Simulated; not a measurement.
# The interstitial O_i (void) in Si3N4 (P6_3/m) at charge 0, part 2 of 2

One charge state (0) of a interstitial in Si3N4 (P6_3/m), run in a cell of 126 host atoms with 1 O put in.

Plane-wave PAW DFT, PBEsol; relaxation and single points of a defect supercell.

So far: The structure; Relaxing the atoms, PBEsol.

### Step 3. Single point on the relaxed structure

Level of this step: plane-wave PAW DFT, PBEsol; single point of a neutral defect supercell on the structure relaxed with PBEsol; PAW set soft_1.

The relaxed structure is kept and the sampling changed to a 2×2×2 shifted mesh. This run also reports how far each state near the gap is spread, and the spin density at the nuclei.

The sampling is now a 2×2×2 shifted mesh.

Contents of q0_M2.point/input.yaml:

```yaml
crystal:
  checkpoint: "../q0_M2.relax.run"
  host: checkpoint
basis:
  ecutwfc: 420
  xc_grid: 2
hamiltonian:
  xc: pbesol
  pseudopotentials: { kind: paw, paw: { folder: soft_1 }, xc_functional: pbe }
kpoints:
  mp_grid: { grid: [2, 2, 2], shift: [0.5, 0.5, 0.5] }
magnetization:
  spin_polarized: true
  initial_magnetization: 2
  spin_locking: { lock_magnetization: hard }
scf:
  occupations: { method: fermi_dirac, width: 0.01 }
  max_iter: 100
output:
  forces: true
  eigenvalues: true
  charged_corrections:
    epsilon: [4.29, 4.29, 4.37]
    static_epsilon: [8.29, 8.29, 8.25]
    defect_position: [0.0, 1.0, 0.666667]
  eigenstates: { localisation: true }
  populations: true
  efg: {}
  band_densities: [{ bands: [v1, v1] }, { bands: [c1, c1] }]
  write_density: true
  write_potential: true
  volumetric_format: npy
checkpoint:
  read: "../q0_M2.relax.run"
  write: "../q0_M2.point.run"
  compress: false
  write_wavefunctions: false
  write_every: 100000
```

Launch:

```sh
dft run input.yaml --threads 4 --pin off --max-ram 15073MiB --backend cpu --events-out ev --progress --plain --runs-dir out
```

Numbers of over 12 decimals in the logs are rounded to 6 here.

The program printed:

```text
[...]
crystal.checkpoint: the structure is that of <dir>, a `relax` run, at its step 12: its result, under pbesol at a charge of 0 e; 127 atoms read, 0 with a starting moment; crystal.structure_sha256 for this input is
[...]
Crystal: 127 atoms, lattice volume = 1318.628 Å³
Basis set: ecut = 420 eV, 25805 PW (Γ), exchange–correlation on 180×180×120 points (8 copies of the dense FFT grid, shifted against one another)
Bands: 419, of which v1, the nominal top of the filled ones, is band 291 counted from 1 (290 counted from 0)
Symmetry: 1 space group operations
[...]
k-points: 4 of 8 (time reversal used)
[...]
Stability of the state it starts from, as read at its close in the collinear treatment: not read negative (Ritz values of 1 − χ₀K, real part plus size of imaginary part, from 0.89 to 0.92, by its mixing steps under no symmetry); [...]
Starting moments: Σ|m| = 2 μB on 127 of 127 sites; this step starts from the density that it was given
[...]
iter 1 solved again at ethr=4.08e-8 eV; its pass at ethr=3.10e-3 eV (dr2=2.38e-4 eV) is discarded
[...]
SCF iter   5: F=-61519.797522 eV  HF=-61519.797522 eV  |F-HF|=7.79e-9  |Δ(HF+E_count)|=   2.10e-9  Δρ=1.14e-6 (↑8.86e-7 ↓1.14e-6)  dr2=2.43e-8  dr2_m=5.18e-9  M=2.000 μB ∫|m|=2.110 μB  ethr=1.72e-11  ⟨swp⟩=14.2  Hψ=21068  notcnv=0
SCF 1 converged in 5 iterations: F = -61519.797522 eV  dr2 = 2.43e-8
[...]
SCF converged after 5 iterations
Magnetization: 2.0000 μB (292.0000 up, 290.0000 down)
Absolute magnetization: 2.1108 μB (∫|ρ↑−ρ↓|, with the PAW one-centre terms)
[...]
Per-site moments (μB) at R_I (Å): [(-2.238552368995031e-6, 0.715205), (1.2507846415340491e-5, 0.715079), (6.6982757033754714e-6, 0.715578), [... 124 left out ...]
Free energy (F): -61519.797522 eV
[...]
Internal energy: -61519.797522 eV  (E = F + TS)
E sigma→0 (E₀):  -61519.797522 eV
Fermi energy:    8.630694 (↑ 10.374327, ↓ 8.630694) eV
[...]
--- Forces (eV/Å), atoms counted from 1 ---
  atom   1  Si     0.00137926     0.00057930     0.00015425
  atom   2  Si     0.00134121    -0.00176932    -0.00001482
  [... 66 atoms left out ...]
  atom  69  N     -0.00404376    -0.00147095     0.00114616
  [... 6 atoms left out ...]
  atom  76  N     -0.00306455     0.00111737     0.00004845
  [... 7 atoms left out ...]
  atom  84  N     -0.00145300    -0.00009369    -0.00032908
  [... 3 atoms left out ...]
  atom  88  Si     0.00040566    -0.00881404     0.00102876
  [... 4 atoms left out ...]
  atom  93  Si    -0.00117931     0.00391546     0.00055143
  [... 8 atoms left out ...]
  atom 102  Si     0.00100776    -0.00161882    -0.00040249
  [... 9 atoms left out ...]
  atom 112  N      0.00568561     0.00216778    -0.00018896
  [... 4 atoms left out ...]
  atom 117  N      0.00198080    -0.00350722     0.00071203
  [... 3 atoms left out ...]
  atom 121  N      0.00091677     0.00247612    -0.00000763
  [... 5 atoms left out ...]
  atom 127  O      0.00066776    -0.00082949     0.00120916
  max |Σ_I F_I| component: 3.27e-5 eV/Å
--- PAW observables at the nuclei: V_zz in 10²¹ V/m², potentials from the cell's mean, atoms counted from 1 ---
  [... 136 lines on atoms farther from the defect left out ...]
  atom  69  N  V_zz =    -4.988354   η = 0.0530   by run symmetry: allowed
            electrostatic potential = -515.604702 V   contact ρ = 1403.619369 e/Å³   contact ρ_s (e/Å³): all electrons -0.014416, valence +0.002712
  [... 12 lines on atoms farther from the defect left out ...]
  atom  76  N  V_zz =    -4.989037   η = 0.0523   by run symmetry: allowed
[...]
atom  84  N  V_zz =    -4.988901   η = 0.0524   by run symmetry: allowed
[...]
atom  88  Si V_zz =    +1.078385   η = 0.1998   by run symmetry: allowed
[...]
atom  93  Si V_zz =    +1.071617   η = 0.1970   by run symmetry: allowed
[...]
atom 102  Si V_zz =    +1.069624   η = 0.2003   by run symmetry: allowed
[...]
atom 112  N  V_zz =    -3.437878   η = 0.0649   by run symmetry: allowed
[...]
atom 117  N  V_zz =    -3.443253   η = 0.0646   by run symmetry: allowed
[...]
atom 121  N  V_zz =    -3.441896   η = 0.0653   by run symmetry: allowed
[...]
atom 127  O  V_zz =   -23.619187   η = 0.0005   by run symmetry: allowed
[...]
--- Band table (eV; the first three rows and the last of 8) ---
[...]
[... further k-points left out ...]
--- Löwdin populations: 127 sites ---
  site symbol       q [e]    m [muB]
     0     Si      2.6446    -0.0001
     1     Si      2.6447     0.0000
  [... 66 atoms left out ...]
    68      N      5.8892     0.0153
  [... 6 atoms left out ...]
    75      N      5.8892     0.0153
  [... 7 atoms left out ...]
    83      N      5.8891     0.0154
  [... 3 atoms left out ...]
    87     Si      2.6447    -0.0070
  [... 4 atoms left out ...]
    92     Si      2.6447    -0.0070
  [... 8 atoms left out ...]
   101     Si      2.6447    -0.0070
  [... 9 atoms left out ...]
   111      N      5.8364     0.1425
  [... 4 atoms left out ...]
   116      N      5.8366     0.1419
  [... 3 atoms left out ...]
   120      N      5.8366     0.1420
  [... 5 atoms left out ...]
   126      O      6.3403     1.4632
  spilling = 0.013974 (of n_electrons = 582.000000)
--- Band densities, each state counted as filled ---
  window                                       electrons  max residual (eV)  cut levels
  bands: [v1, v1]                    1.000000 + 1.000000             3.4e-4           0
  bands: [c1, c1]                    1.000000 + 1.000000             3.3e-4           0
```

Wall time 8.2 min (4 threads of Arm Neoverse V1, shared host); peak memory 9.9 GiB; 32 min of CPU time.

Under PBEsol at a 2×2×2 shifted mesh the largest force component on this structure is 0.01 eV/Å.

From eigenstates.tsv, first k-point; energies on the run's zero. The participation number counts the atoms that a state is spread over, of 127; bands count from 0.

| spin | band | energy (eV) | occupation | participation | largest share on | share |
| --- | --- | --- | --- | --- | --- | --- |
| down | 284 | 7.669 | 1.00 | 59.9 | N124 | 0.03 |
| down | 285 | 7.827 | 1.00 | 34.5 | N106 | 0.05 |
| down | 286 | 7.828 | 1.00 | 34.3 | N65 | 0.06 |
| down | 287 | 7.878 | 1.00 | 75.3 | O127 | 0.04 |
| down | 288 | 7.950 | 1.00 | 58.4 | N106 | 0.03 |
| down | 289 | 8.197 | 1.00 | 2.3 | O127 | 0.65 |
| down | 290 | 9.056 | 0.00 | 2.3 | O127 | 0.65 |
| down | 291 | 9.062 | 0.00 | 2.3 | O127 | 0.65 |
| down | 292 | 12.726 | 0.00 | 103.6 | Si57 | 0.02 |
| down | 293 | 12.743 | 0.00 | 105.7 | Si10 | 0.02 |
| down | 294 | 12.757 | 0.00 | 102.5 | Si11 | 0.02 |
| up | 286 | 7.670 | 1.00 | 61.5 | N30 | 0.03 |
| up | 287 | 7.680 | 1.00 | 51.7 | O127 | 0.05 |
| up | 288 | 7.822 | 1.00 | 28.8 | N108 | 0.07 |
| up | 289 | 7.824 | 1.00 | 28.9 | N107 | 0.07 |
| up | 290 | 7.894 | 1.00 | 79.4 | N111 | 0.02 |
| up | 291 | 7.943 | 1.00 | 56.5 | N106 | 0.03 |
| up | 292 | 12.720 | 0.00 | 103.1 | Si57 | 0.02 |
| up | 293 | 12.738 | 0.00 | 105.4 | Si10 | 0.02 |
| up | 294 | 12.754 | 0.00 | 101.1 | Si11 | 0.02 |
| up | 295 | 13.016 | 0.00 | 102.0 | Si99 | 0.02 |
| up | 296 | 13.053 | 0.00 | 95.5 | Si47 | 0.02 |

Under PBEsol at the first k-point of a 2×2×2 shifted mesh, the highest filled state is spin down, spread over 2 of 127 atoms, and the lowest empty one, 0.86 eV above it, is spin down, spread over 2 of 127 atoms.

Valence electrons by atom (Löwdin), nearest atoms first, with the excess over far atoms of the same element, which can also hold differences between inequivalent host sites (the log counts sites from 0):

| atom | distance from the centre (Å) | electrons | excess |
| --- | --- | --- | --- |
| O127 | 0.72 | 6.340 | - |
| N121 | 2.55 | 5.837 | -0.066 |
| N117 | 2.55 | 5.837 | -0.066 |
| N112 | 2.55 | 5.836 | -0.067 |
| N84 | 2.56 | 5.889 | -0.014 |
| N76 | 2.56 | 5.889 | -0.014 |
| N69 | 2.56 | 5.889 | -0.014 |
| Si102 | 2.79 | 2.645 | 0.000 |

The largest moments in the atoms' spheres: O127 1.37, N112 0.10, N121 0.10, N117 0.10, N84 0.01, N76 0.01 μB.

Contact couplings A = (2/3) μ0 ge μB gN μN ρs / (2S h), for each element's most abundant magnetic isotope:

| atom | isotope | distance from the centre (Å) | contact spin density (e/Å³) | A (MHz) |
| --- | --- | --- | --- | --- |
| O127 | 17O | 0.72 | 0.275 | -12.3 |
| N112 | 14N | 2.55 | 0.107 | 2.6 |
| N117 | 14N | 2.55 | 0.106 | 2.5 |
| N121 | 14N | 2.55 | 0.106 | 2.5 |
| Si93 | 29Si | 2.79 | 0.0359 | -2.4 |
| Si102 | 29Si | 2.79 | 0.0358 | -2.4 |
| Si88 | 29Si | 2.79 | 0.0357 | -2.4 |
| Si85 | 29Si | 3.47 | -0.0195 | 1.3 |
| Si99 | 29Si | 3.47 | -0.0193 | 1.3 |
| Si94 | 29Si | 3.47 | -0.0193 | 1.3 |

Spin density in the ac plane at fractional y = 0.000, through the centre, with atoms of Si and N and O within 0.45 Å of it.

Values in units of 1e-1 e/Å³, 13 rows by 16 columns, each cell a mean:
```
0.0 0.0 0.0 0.0 0.0 0.0 0.0 0.0 0.0 0.0 0.0 0.0 0.0 0.0 0.0 0.0
0.0 0.0 0.0 0.0 0.0 0.0 0.0 0.0 0.0 0.0 0.0 0.0 0.0 0.0 0.0 0.0
4.5 0.3 0.0 0.0 0.0 0.0 0.0 0.0 0.0 0.0 0.0 0.0 0.0 0.0 0.1 3.6
8.6 0.5 0.0 0.0 0.0 0.0 0.0 0.0 0.0 0.0 0.0 0.0 0.0 0.0 0.1 6.3
0.1 0.0 0.0 0.0 0.0 0.0 0.0 0.0 0.0 0.0 0.0 0.0 0.0 0.0 0.0 0.1
0.0 0.0 0.0 0.0 0.0 0.0 0.0 0.0 0.0 0.0 0.0 0.0 0.0 0.0 0.0 0.0
0.0 0.0 0.0 0.0 0.0 0.0 0.0 0.0 0.0 0.0 0.0 0.0 0.0 0.0 0.0 0.0
0.0 0.0 0.0 0.0 0.0 0.0 0.0 0.0 0.0 0.0 0.0 0.0 0.0 0.0 0.0 0.0
0.0 0.0 0.0 0.0 0.0 0.0 0.0 0.0 0.0 0.0 0.0 0.0 0.0 0.0 0.0 0.0
0.0 0.0 0.0 0.0 0.0 0.0 0.0 0.0 0.0 0.0 0.0 0.0 0.0 0.0 0.0 0.0
0.0 0.0 0.0 0.0 0.0 0.0 0.0 0.0 0.0 0.0 0.0 0.0 0.0 0.0 0.0 0.0
0.0 0.0 0.0 0.0 0.0 0.0 0.0 0.0 0.0 0.0 0.0 0.0 0.0 0.0 0.0 0.0
0.0 0.0 0.0 0.0 0.0 0.0 0.0 0.0 0.0 0.0 0.0 0.0 0.0 0.0 0.0 0.0
```
Columns run along a (13.2 Å), rows up along c (8.7 Å). Atoms in or near the plane, at fractional coordinates: Si at (0.21, 0.08), Si at (0.79, 0.25), N at (0.67, 0.25), N at (0.33, 0.08), Si at (0.21, 0.42), Si at (0.79, 0.58), N at (0.67, 0.58), N at (0.33, 0.42), Si at (0.21, 0.75), Si at (0.79, 0.92), N at (0.67, 0.92), N at (0.33, 0.75), O at (0.00, 0.75).

Valence density in the ac plane at fractional y = 0.000, through the centre, with atoms of Si and N and O within 0.45 Å of it. It is the smooth field of the valence electrons, not physical close to the nuclei.

Ten steps, logarithmic in the rise over the least value, from '0' (0.0 e/Å³) to '9' (7.5 e/Å³), each cell a mean:
```
0001233332233321111112467764323321000
0001233321112111111112478875322321000
2111233322222211111112468865323321112
5421233333345432111112356654333321134
8642233334567753111111233332233322257
9852233224688863211111111111233322369
9742233224578753211111122222233322368
7531233333456542111111245543333321246
3211233332233321111112467764323321123
1101233321112111111112478875322321101
0001233322222211111112468865323321000
0001233333344432111112356654333321000
0001233334567753111111223332233321000
0001233224678863211111112211233321000
0001233224578753211111122222233321000
0001233333456642111111245543333321000
0001233332233321111112467764323321000
0001233321112111111112478875322321000
0001233322222211111112468865323321000
0001233333345432111112356654333321000
0001233334567753111111233332233321000
0001233224678863211111112211233321000
0001233224578753211111122222233321000
0001233333456542111111244443333321000
```
Columns run along a (13.2 Å), rows up along c (8.7 Å). Atoms in or near the plane, at fractional coordinates: Si at (0.21, 0.08), Si at (0.79, 0.25), N at (0.67, 0.25), N at (0.33, 0.08), Si at (0.21, 0.42), Si at (0.79, 0.58), N at (0.67, 0.58), N at (0.33, 0.42), Si at (0.21, 0.75), Si at (0.79, 0.92), N at (0.67, 0.92), N at (0.33, 0.75), O at (0.00, 0.75).

Electrostatic potential energy in the ac plane at fractional y = 0.000, through the centre, with atoms of Si and N and O within 0.45 Å of it. With pseudopotentials it is smooth inside the atoms' cores, unlike the true potential.

Values in eV, 13 rows by 16 columns, each cell a mean:
```
 14  13   9   5  10  13  12  13  12   8 -22 -12 -21 -17  10  14
 14  13   8   3  10  12  12  12  12   9 -18  -9 -20 -15  10  14
-12  11  -8 -23  -6 -21   5  11  13  12  11  11   3   5  12  -4
-19  10 -11 -22 -11 -27   3  11  13  12  13  12   6   7  12 -10
 11  13   6  -3   8   8  12  12  12  10 -10  -3 -17 -12  11  12
 14  13  10   7  11  13  13  13  11   7 -26 -16 -20 -18   9  14
 14  12  -2 -17   1  -7   9  12  12  11   5   7  -6  -1  12  14
 14  11 -13 -20 -15 -31   1  11  13  13  13  12   8   8  13  14
 14  12   1 -14   4  -2  10  12  12  11   2   5  -9  -4  11  14
 14  13  10   7  11  13  13  13  11   7 -27 -17 -21 -19   9  13
 14  13   4  -6   7   6  11  12  12  10  -6   0 -15  -9  11  14
 14  11 -12 -22 -13 -29   2  11  13  12  13  12   7   8  13  14
 14  12  -6 -22  -4 -16   6  11  12  12  10  10   0   3  12  14
```
Columns run along a (13.2 Å; values clipped at the 3rd and 97th percentile), rows up along c (8.7 Å). Atoms in or near the plane, at fractional coordinates: Si at (0.21, 0.08), Si at (0.79, 0.25), N at (0.67, 0.25), N at (0.33, 0.08), Si at (0.21, 0.42), Si at (0.79, 0.58), N at (0.67, 0.58), N at (0.33, 0.42), Si at (0.21, 0.75), Si at (0.79, 0.92), N at (0.67, 0.92), N at (0.33, 0.75), O at (0.00, 0.75).

From the caveats of place-levels on the PBEsol run of this state at a 2×2×2 shifted mesh, each cut to its opening words:

- charge 0 (2 μB): flagged: stability check not made

### Step 4. Outcome

```yaml
charge: 0
total_moment: 2.00 μB, locked in the input
energy_over_the_lowest_state_of_this_charge_uncorrected: 1.48 eV
energy_gained_in_the_first_finished_relaxation_of_this_state_as_set_up: 4.64 eV, from the start as set up
largest_displacement_from_the_places_given_at_the_start: 0.71 Å
neighbours_of_o127: N 2.44, N 2.44, N 2.44, Si 2.69, Si 2.69, Si 2.69 Å
highest_filled_state_at_the_first_k_point: spin down, spread over 2 of 127 atoms
lowest_empty_state_at_the_first_k_point: 0.86 eV above it, spin down, spread over 2 of 127 atoms
largest_moment_in_an_atom_s_sphere: 1.37 μB on O127
largest_contact_hyperfine_coupling: -12.3 MHz (17O, O127)
```

In words: At charge 0 the cell relaxes by 4.64 eV from its start (a figure that depends in part on that start) in its first finished relaxation; after the last one (PBEsol) atoms stand up to 0.71 Å from the places given at the start; at the first k-point the highest filled state is spread over 2 of 127 atoms and the lowest empty one lies 0.86 eV above it. place-levels (PBEsol) holds charge 0 at 0 μB (lowest) and 2 μB (1.48 eV over the lowest), and puts (0/−1) at 1.71 eV (no change of the lowest state) above the valence top, with a gap of 4.19 eV. Another run of this charge, with another spin or start, lies 1.48 eV lower under PBEsol at a 2×2×2 shifted mesh, so this is not the ground state. The energy fell by 4.636 eV from the randomly displaced start; against the sites as typed, O127 ends farthest off, by 0.71 Å. O127 ends 0.72 Å from where it was put, so the defect's name tells the start alone. What this leaves open: the images are only 8.7 Å apart; PBEsol makes the gap too small and tends to spread out bound carriers.

[Logs are printed without paths, hosts, clocks, repeated set-up lines and the standing remarks that a program may print on its own settings, such as how far it seeks lower states.]

[Hosts, paths, dates, database ids (printed as entryN), source tags and the programs' standing remarks are cut or masked in the printed files.]

[A defect's name tells the site on which it was built; relaxed atoms can leave that site.]

[For some hosts the program warned that the k-mesh of the response run may be too coarse for force constants and the static dielectric constant; such warnings are not shown here.]
